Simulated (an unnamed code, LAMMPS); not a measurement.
## Relaxing a frame of liquid N-methylformamide from 298 K (108 atoms)

Aim: bring a frame of liquid N-methylformamide from 298 K (108 atoms) to a nearby minimum of the energy and see what moves.

Method: Kohn-Sham DFT, PBE+D4, PAW (set soft_2), plane waves, in the unnamed code.

**1. The starting structure**

The cell holds 108 atoms: 24 C, 12 N, 12 O and 60 H. Its edges and angles: a = 10.550 Å, b = 10.550 Å, c = 10.550 Å, α = 90.0°, β = 90.0°, γ = 90.0°. 12 N-methylformamide placed at random, at 1 g/cm³; overlaps pushed apart, then 10 ps at 398 K with MMFF94 bonds, angles, torsions, charges and radii (Halgren, J. Comput. Chem. 17, 490 (1996)) in harmonic and 12-6 forms. Snapshot after 20 ps at 298 K and fixed volume.

Limits known from the start: The network of contacts between molecules at the start is that of the classical potential that made the cell. Sampling is at Γ alone, for a cell whose shortest periodic width is 11 Å.

**2. Making the structure**

A classical potential makes the cell.

This step: classical MD, MMFF94 bonds, angles, torsions, charges and radii (Halgren, J. Comput. Chem. 17, 490 (1996)) in harmonic and 12-6 forms (LAMMPS 22 Jul 2025 - Update 4).

in.lmp reads:

```
# liquid N-methylformamide
units real
atom_style full
boundary p p p
bond_style harmonic
angle_style harmonic
dihedral_style opls
improper_style harmonic
special_bonds lj 0 0 0.5 coul 0 0 0.75
read_data data.lmp
neigh_modify delay 0 every 1 check yes one 4000
comm_modify cutoff 12.0
timestep 0.5
thermo_style custom step time temp pe press density
thermo_modify norm yes
# push overlapping molecules apart
pair_style soft 2.6
pair_coeff * * 0.0
variable a equal ramp(1,60)
fix ad all adapt 1 pair soft a * * v_a
velocity all create 398 397937 mom yes dist gaussian
fix lim all nve/limit 0.03
fix lan all langevin 398 398 50 397938 zero yes
thermo 1000
run 3000 post no
unfix ad
pair_style lj/cut/coul/long 9.0
pair_modify mix arithmetic tail yes
pair_coeff 1 1 0.0678 3.3680   # C
pair_coeff 2 2 0.0721 3.3270   # N
pair_coeff 3 3 0.0678 3.4070   # C
pair_coeff 4 4 0.0763 2.9870   # O
pair_coeff 5 5 0.0216 2.5400   # H
pair_coeff 6 6 0.0100 1.2000   # H
# [... 18 lines left out ...]
compute msd all msd com yes
thermo 5000
fix md all nvt temp 298 298 100
run 20000 post no
print "== T298: mean square displacement over the hold $(c_msd[4]:%.2f) A^2"
unfix md
uncompute msd
write_dump all custom T298.dump id type xs ys zs modify sort id
```

On the command line:

```console
> lmp -in in.lmp -log none -nocite
```

Numbers of over 12 decimals in the logs are rounded to 6 here.

Output:

```text
LAMMPS (22 Jul 2025 - Update 4)
Reading data file ...
  orthogonal box = (0 0 0) to (10.55022 10.55022 10.55022)
  108 atoms
  orthogonal box = (0 0 0) to (10.55022 10.55022 10.55022)
  96 bonds
  144 angles
  120 dihedrals
  12 impropers
   Step          Time           Temp          PotEng         Press         Density
         0   0              398            0.012964859    6710.4751      1.0023007
      1000   500            418.18357      0.91001804     10714.501      1.0023007
      2000   1000           406.26658      1.085657       13509.024      1.0023007
      3000   1500           390.43699      1.2442341      20667.622      1.0023007
[... 29 lines left out ...]
   Step          Time           Temp          PotEng         Press         Density
[... 4 lines left out ...]
   Step          Time           Temp          PotEng         Press         Density
[... 2 lines left out ...]
     25000   24000          313.00743     -3.9069221     -1509.5931      1.0023007
     30000   29000          255.54075     -3.8320696      5218.4835      1.0023007
     35000   34000          325.03441     -3.7871095      447.57815      1.0023007
     37000   36000          336.79165     -3.8115874      3531.1202      1.0023007
== T298: mean square displacement over the hold 7.62 A^2
```

The input also reads data.lmp (atoms, bonds and types; not printed here).

**3. Single point at the start**

A single point comes first, to see the forces before anything moves.

input.yaml reads:

```yaml
crystal:
  lattice:
    - [10.55022, 0.0, 0.0]
    - [0.0, 10.55022, 0.0]
    - [0.0, 0.0, 10.55022]
  atoms:
    - { symbol: C, position: [0.97984, 0.11935, 0.25888] }
    - { symbol: "N", position: [0.91349, 0.23658, 0.27601] }
    - { symbol: C, position: [0.96788, 0.35332, 0.26552] }
    - { symbol: O, position: [0.08425, 0.36731, 0.24578] }
    - { symbol: H, position: [0.06628, 0.11834, 0.31283] }
    - { symbol: H, position: [0.00928, 0.1127, 0.15462] }
    - { symbol: H, position: [0.91419, 0.04593, 0.29847] }
    - { symbol: H, position: [0.824, 0.23098, 0.28494] }
    - { symbol: H, position: [0.90483, 0.43793, 0.29676] }
    - { symbol: C, position: [0.71724, 0.93341, 0.02662] }
    - { symbol: "N", position: [0.70372, 0.80478, 0.98831] }
    - { symbol: C, position: [0.68551, 0.7611, 0.86456] }
    - { symbol: O, position: [0.66119, 0.82451, 0.77203] }
    - { symbol: H, position: [0.62049, 0.97732, 0.03387] }
    - { symbol: H, position: [0.77866, 0.97597, 0.95343] }
    - { symbol: H, position: [0.75998, 0.93278, 0.11638] }
    - { symbol: H, position: [0.72189, 0.73601, 0.05324] }
    - { symbol: H, position: [0.68928, 0.65459, 0.85696] }
    - { symbol: C, position: [0.45692, 0.78649, 0.23944] }
    - { symbol: "N", position: [0.43307, 0.79202, 0.1048] }
    - { symbol: C, position: [0.43124, 0.6859, 0.03534] }
    - { symbol: O, position: [0.44675, 0.58057, 0.0738] }
    - { symbol: H, position: [0.51336, 0.70183, 0.26996] }
    - { symbol: H, position: [0.3664, 0.78257, 0.29137] }
    - { symbol: H, position: [0.50576, 0.86944, 0.27698] }
    - { symbol: H, position: [0.38738, 0.87211, 0.06942] }
    - { symbol: H, position: [0.41834, 0.70405, 0.93452] }
    - { symbol: C, position: [0.40545, 0.76359, 0.60431] }
    - { symbol: "N", position: [0.28812, 0.83476, 0.57279] }
    - { symbol: C, position: [0.28814, 0.93409, 0.48703] }
    - { symbol: O, position: [0.38384, 0.98186, 0.44472] }
    - { symbol: H, position: [0.3798, 0.70939, 0.68844] }
    - { symbol: H, position: [0.47424, 0.83525, 0.62645] }
    - { symbol: H, position: [0.42696, 0.70029, 0.52903] }
    - { symbol: H, position: [0.20461, 0.79886, 0.59854] }
    - { symbol: H, position: [0.19046, 0.95727, 0.46752] }
    - { symbol: C, position: [0.83271, 0.40723, 0.01072] }
    - { symbol: "N", position: [0.72988, 0.41671, 0.09727] }
    - { symbol: C, position: [0.70514, 0.52186, 0.16887] }
    - { symbol: O, position: [0.75836, 0.61867, 0.15261] }
    - { symbol: H, position: [0.89696, 0.48501, 0.04581] }
    - { symbol: H, position: [0.7993, 0.42605, 0.91539] }
    - { symbol: H, position: [0.88168, 0.31418, 0.00563] }
    - { symbol: H, position: [0.69172, 0.33594, 0.12721] }
    - { symbol: H, position: [0.63724, 0.49985, 0.24448] }
    - { symbol: C, position: [0.42578, 0.16995, 0.13462] }
    - { symbol: "N", position: [0.46757, 0.1369, 0.25791] }
    - { symbol: C, position: [0.58525, 0.16192, 0.30902] }
    - { symbol: O, position: [0.66266, 0.22837, 0.26001] }
    - { symbol: H, position: [0.42592, 0.27849, 0.13644] }
    - { symbol: H, position: [0.33024, 0.12392, 0.11782] }
    - { symbol: H, position: [0.49197, 0.13279, 0.05831] }
    - { symbol: H, position: [0.40247, 0.09359, 0.31393] }
    - { symbol: H, position: [0.59966, 0.10257, 0.39901] }
    - { symbol: C, position: [0.2575, 0.39772, 0.56711] }
    - { symbol: "N", position: [0.25818, 0.40206, 0.42853] }
    - { symbol: C, position: [0.36238, 0.44835, 0.37139] }
    - { symbol: O, position: [0.46151, 0.4813, 0.41959] }
    - { symbol: H, position: [0.2006, 0.31022, 0.59191] }
    - { symbol: H, position: [0.22312, 0.4901, 0.60528] }
    - { symbol: H, position: [0.35485, 0.38202, 0.59992] }
    - { symbol: H, position: [0.19774, 0.35545, 0.37152] }
    - { symbol: H, position: [0.34497, 0.44234, 0.26704] }
    - { symbol: C, position: [0.11057, 0.57319, 0.89805] }
    - { symbol: "N", position: [0.17592, 0.49068, 0.98621] }
    - { symbol: C, position: [0.28105, 0.43614, 0.94368] }
    - { symbol: O, position: [0.31169, 0.44216, 0.83457] }
    - { symbol: H, position: [0.1726, 0.64633, 0.88022] }
    - { symbol: H, position: [0.02273, 0.60611, 0.93995] }
    - { symbol: H, position: [0.10077, 0.52718, 0.80357] }
    - { symbol: H, position: [0.14302, 0.47883, 0.07504] }
    - { symbol: H, position: [0.3112, 0.35918, 0.01088] }
    - { symbol: C, position: [0.02654, 0.17798, 0.79331] }
    - { symbol: "N", position: [0.9377, 0.10176, 0.73123] }
    - { symbol: C, position: [0.96939, 0.97692, 0.71466] }
    - { symbol: O, position: [0.07929, 0.93714, 0.71439] }
    - { symbol: H, position: [0.98522, 0.27212, 0.78881] }
    - { symbol: H, position: [0.11872, 0.17922, 0.74507] }
    [... 24 atom lines left out ...]
    - { symbol: O, position: [0.66918, 0.19457, 0.81946] }
    - { symbol: H, position: [0.42372, 0.05745, 0.76129] }
    - { symbol: H, position: [0.53826, 0.09506, 0.64367] }
    - { symbol: H, position: [0.38267, 0.15708, 0.623] }
    - { symbol: H, position: [0.39702, 0.31626, 0.7644] }
    - { symbol: H, position: [0.59131, 0.37009, 0.86526] }
kpoints:
  mp_grid: { grid: [1, 1, 1] }
hamiltonian:
  xc: pbe
  dispersion: d4
scf:
  occupations: { method: fermi_dirac, width: 0.05 }
output:
  forces: true
  stress: true
  populations: true
  dos:
    method: { smearing: { sigma: 0.08 } }
    de: 0.1
    projected: { site_lists: { C: [C], H: [H], "N": ["N"], O: [O] } }
  eigenvalues: true
```

On the command line:

```console
> dft run input.yaml --threads 4 --pin off --max-ram 8192MiB --backend cpu --events-out ev --progress --plain --runs-dir out
```

Output:

```text
Engine: dft, aarch64-unknown-linux-gnu
Pseudopotentials: kind: paw
Pseudopotential: C, paw, valence charge 4, recommended cutoff 420 eV (normal), C.paw
Pseudopotential: N, paw, valence charge 5, recommended cutoff 420 eV (normal), N.paw
Pseudopotential: O, paw, valence charge 6, recommended cutoff 420 eV (normal), O.paw
Pseudopotential: H, paw, valence charge 1, recommended cutoff 420 eV (normal), H.paw
[... 5 lines on functional and potentials left out ...]
Crystal: 108 atoms, lattice volume = 1174.315 Å³
Basis set: ecut = 420 eV, 22983 PW (Γ), exchange–correlation on 144×144×144 points (8 copies of the dense FFT grid, shifted against one another)
Bands: 252, of which v1, the nominal top of the filled ones, is band 144 counted from 1 (143 counted from 0)
Symmetry: 1 space group operations
Space group: P1 (ITA 1), of the structure as read, at distance tolerance 1.1e-4 Å
k-points: 1
[... 9 lines on functional and potentials left out ...]
Initial density: superposition of atomic densities (neutral atoms: chi_scale 0, normalization atom), corrected by the library's trained network
Initial wavefunctions: pseudopotential atomic-orbital guess
Functional: x = pbe(κ = 0.804, μ = 0.219515), c = pbe(β = 0.066725)
SCF iter   1: F=—  HF=-18401.735595 eV  |F-HF|=—  |Δ(HF+E_count)|=         —  Δρ=6.77e-3  dr2=4.69e-1  ethr=1.77e-3  ⟨swp⟩=6.0  Hψ=1166  notcnv=0  defer=24
preconditioner: auto → Resta (q_TF=auto, 2.159 Å⁻¹)  ε∞=2.3  [insulator: Δε(μ)=4.313 eV  Ē_g=16.183 eV  σ=0.050 eV  W_gap=1.00  n_scr=202 (ndim 8)  ℏωp=18.3 eV  f_vac=0.256  D(μ)=0.00/eV (n_scr^D=0)  ε∞_Penn≈2.3]
SCF iter   2: F=—  HF=-18401.662766 eV  |F-HF|=—  |Δ(HF+E_count)|=   7.28e-2  Δρ=3.59e-3  dr2=1.12e-1  ethr=1.63e-4  ⟨swp⟩=2.0  Hψ=433  notcnv=0  defer=101
SCF iter   3: F=—  HF=-18401.652379 eV  |F-HF|=—  |Δ(HF+E_count)|=   1.04e-2  Δρ=1.70e-3  dr2=3.43e-2  ethr=3.89e-5  ⟨swp⟩=2.0  Hψ=297  notcnv=0  defer=101
SCF iter   4: F=—  HF=-18401.651141 eV  |F-HF|=—  |Δ(HF+E_count)|=   1.24e-3  Δρ=4.39e-4  dr2=2.96e-3  ethr=1.19e-5  ⟨swp⟩=2.0  Hψ=290  notcnv=0  defer=101
SCF iter   5: F=—  HF=-18401.651145 eV  |F-HF|=—  |Δ(HF+E_count)|=   3.98e-6  Δρ=2.29e-4  dr2=7.01e-4  ethr=1.03e-6  ⟨swp⟩=2.0  Hψ=295  notcnv=0  defer=101
SCF iter   6: F=—  HF=-18401.651139 eV  |F-HF|=—  |Δ(HF+E_count)|=   6.54e-6  Δρ=1.16e-4  dr2=1.60e-4  ethr=2.44e-7  ⟨swp⟩=2.0  Hψ=295  notcnv=0  defer=101
SCF iter   7: F=—  HF=-18401.651084 eV  |F-HF|=—  |Δ(HF+E_count)|=   5.45e-5  Δρ=3.76e-5  dr2=1.51e-5  ethr=5.54e-8  ⟨swp⟩=2.0  Hψ=295  notcnv=0  defer=101
SCF iter   8: F=—  HF=-18401.652371 eV  |F-HF|=—  |Δ(HF+E_count)|=   1.29e-3  Δρ=1.39e-5  dr2=2.06e-6  ethr=5.25e-9  ⟨swp⟩=2.0  Hψ=390  notcnv=0  defer=101
SCF iter   9: F=—  HF=-18401.652372 eV  |F-HF|=—  |Δ(HF+E_count)|=   4.45e-7  Δρ=6.92e-6  dr2=5.49e-7  ethr=7.14e-10  ⟨swp⟩=2.0  Hψ=295  notcnv=0  defer=101
SCF iter  10: F=-18401.652372 eV  HF=-18401.652372 eV  |F-HF|=1.07e-8  |Δ(HF+E_count)|=   3.17e-8  Δρ=2.26e-6  dr2=6.02e-8  ethr=3.47e-11  ⟨swp⟩=14.0  Hψ=1637  notcnv=0
SCF 1 converged in 10 iterations: F = -18401.652372 eV  dr2 = 6.02e-8
  greatest PAW one-centre occupation: 0.878 electrons in one spin orbital (limit 2), on the O atom at site 21 (counted from 0), in its partial waves of l = 0
SCF converged after 10 iterations
Free energy (F): -18401.652372 eV
Harris-Foulkes:  -18401.652372 eV  (|F-HF|=1.07e-8)
Internal energy: -18401.652372 eV  (E = F + TS)
E sigma→0 (E₀):  -18401.652372 eV
Fermi energy:    1.133559 eV
--- Per-component energies (eV) ---
  E_band       = -2456.254026
  E_kinetic    = 6715.881657
  E_local      = -22087.513531  (includes V_loc(G=0)·N_el)
  E_nonlocal   = 1890.098280
  E_hartree    = 8022.807774
  E_xc         = -3278.524066
  E_vxc        = -4139.731053  (∫ρ·V_xc dr)
  E_paw        = -5857.214389  (= ΣΔE_a)
  E_vpaw       = -880.552142  (= ΣTr[D̂ρ^β])
  E_aug_tail   = -0.050189  (compensation charges beyond the density's cutoff)
  E_ewald      = -3802.466168
  E_disp       = -4.671739  (pairwise vdW)
  E_smearing   = -0.000000  (= −TS)
  E_closure    = 0.000000  (closes the sum)
  Σ components = -18401.652372   (vs F -18401.652372, Δ=0.00e0)
--- Forces (eV/Å), atoms counted from 1 ---
  atom   1  C     -0.33590215    -0.01800576    -1.21640414
  atom   2  N      3.80429827     2.16210239    -0.33630602
  atom   3  C      0.21593063    -0.49650672     1.21965999
  atom   4  O     -0.91561170     0.13377075    -0.52560950
  atom   5  H      0.64726028    -0.04842494     0.40391329
  atom   6  H     -0.51933360    -0.63988828     1.26767520
  atom   7  H      0.69515649     0.15924900    -0.86430293
  atom   8  H     -3.72358280     0.02305454     0.44904258
  atom   9  H      0.62981825    -1.17897964    -0.80947200
  atom  10  C     -1.21715780     0.17554254    -1.90048296
  atom  11  N     -0.08011974    -1.78206909    -2.03562003
  atom  12  C      0.11993704    -0.46058258     2.33662755
  atom  13  O     -0.02968399     1.07024995    -0.99131447
  atom  14  H      0.82669813     0.20392347    -0.20244729
[...]
atom 107  H      1.42501622    -0.69177836     0.07383364
  atom 108  H     -0.28166198    -0.58884210    -0.29596246
  max |Σ_I F_I| component: 1.03e-4 eV/Å
--- Stress (GPa, compression-positive) ---
        2.101604       0.466106       0.011303
        0.466107       2.080055      -0.806682
        0.011303      -0.806684       1.997011
  P = ⅓ Tr σ = 2.0596 GPa (20.596 kbar)
--- Band table (eV) ---
  k-point 0: bands = ["-22.6686", "-22.5545", "-21.8660", "-21.6117", [... 236 levels ...], "10.5504", "10.6070", "10.6648", "10.7032", "10.7686", "10.8216", "10.9154", "10.9764", "11.0628", "11.1084", "11.1454", "11.1709"]
--- Löwdin populations: 108 sites ---
  site symbol       q [e]
     0      C      4.3238
     1      N      5.2563
     2      C      3.6908
[...]
107      H      0.8525
  spilling = 0.014058 (of n_electrons = 288.000000)
```

Elapsed: 11 s, on 4 threads of Arm Neoverse V2, shared host; peak memory 1.2 GiB.

The column dr2 measures how far the density is from self-consistency, as an energy; F and HF (Harris–Foulkes) agree once it is small.

The run gave:

* free energy: -18401.6524 eV
* free energy per atom: -170.3857 eV/atom
* SCF cycles: 10
* pressure: 2.06 GPa
* r.m.s. force component: 1.083 eV/Å
* longest force: 6.016 eV/Å
* Fermi energy: 1.134 eV
* gap (highest filled to lowest empty level): 4.028 eV
* spilling of the projection: 0.01406

The r.m.s. force component of 1.1 eV/Å and the pressure of 2.1 GPa set the starting point.

Neighbours are counted within 1.34 Å (H-C), 1.27 Å (H-N), 1.79 Å (C-N), 1.68 Å (C-O).

Length of the force by element and coordination:

```csv
element,coordination,atoms,mean length of the force (eV/Å),spread,least,most
C,all,24,2.23,1.30,0.558,6.02
C,3,12,2.81,1.61,0.558,6.02
C,4,12,1.65,0.388,1.23,2.55
H,all,60,0.981,0.640,0.126,3.75
N,all,12,2.13,1.10,0.801,4.39
O,all,12,1.98,1.32,0.539,5.05
```

[end of part 1 of 3]

[Logs are printed without paths, hosts, clocks, repeated set-up lines and the standing remarks that a program may print on its own settings, such as how far it seeks lower states.]

[Hosts, paths, dates, database ids (printed as entryN), source tags and the programs' standing remarks are cut or masked in the printed files.]

[The MMFF94 radii named for the starting cell were scaled by 0.96; in molecules described by MMFF94, hydrogen bound to N, O or S took a small fixed 12-6 site in their place.]
